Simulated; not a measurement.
SbAsO3 (layers cut from the bulk crystal), computed twice by G0W0.

The cell holds 10 atoms: 2 As, 6 O and 2 Sb. Cell: a = 5.269 Å, b = 4.362 Å, c = 31.600 Å, α = 90.0°, β = 90.0°, γ = 85.9°. It derives from SbAsO3. Vacuum lies along c.

```xyz
10
Lattice="5.2691 -0.0454 0.0000 0.3485 4.3476 0.0000 0.0000 0.0000 31.6000" Properties=species:S:1:pos:R:3
As    3.9055    0.1249   13.7115
O     4.5604    2.7054   13.7755
O     0.3254    0.4159   14.2959
Sb    1.1384    2.2998   14.4638
O     2.9896    0.3218   15.2517
O     0.5293    2.5183   16.3483
Sb    3.5986    0.1033   17.1362
O     3.1342    2.5670   17.3041
O     1.7516    0.5542   17.8245
As    1.4452    2.3214   17.8885
```

The structure was relaxed with PBEsol-D3(BJ). The runs that relaxed it are not among those shown. Spin-orbit coupling is left out unless a run names it.

The first (start PBEsol, 2×4×1 mesh, 581 empty bands, screening to 50 eV, PAW set soft_1 files; 4 threads of Arm Neoverse V2, shared host) gave, on its mesh: starting gap 3.92 eV, G0W0 gap 5.88 eV, mean of 1 + 4πα/V (set by the cell height) 1.58, 6.4 min.

The second gave: starting gap 3.92 eV, G0W0 gap 6.02 eV, mean of 1 + 4πα/V (set by the cell height) 1.59, 100 s.

Q: What was changed in the input? Choose among start, files, mesh, bands and cutoff, frequency model or another key.

Changed: empty bands from 581 to 243 and screening cutoff (eV) from 50.0 to 28. The starting gap stayed, which rules out the functional and points to the GW step. Other changes could give like numbers; this is the one that was made.

Limits: not at the basis limit; coarse mesh for a sheet; no spin-orbit coupling.

[Paths, hosts, dates, memory and timing lines, banners, echoed tables and standing remarks are left out of the program output.]

[Logs are printed without paths, hosts, clocks, repeated set-up lines and the standing remarks that a program may print on its own settings, such as how far it seeks lower states.]

[Runs of the session that timed out or met a known fault of the program may be left out.]

[Cells called generated may have been cut or substituted from an entry of the Crystallography Open Database or the Materials Project.]

[Hosts, paths, dates, database ids (printed as entryN), source tags and the programs' standing remarks are cut or masked in the printed files.]
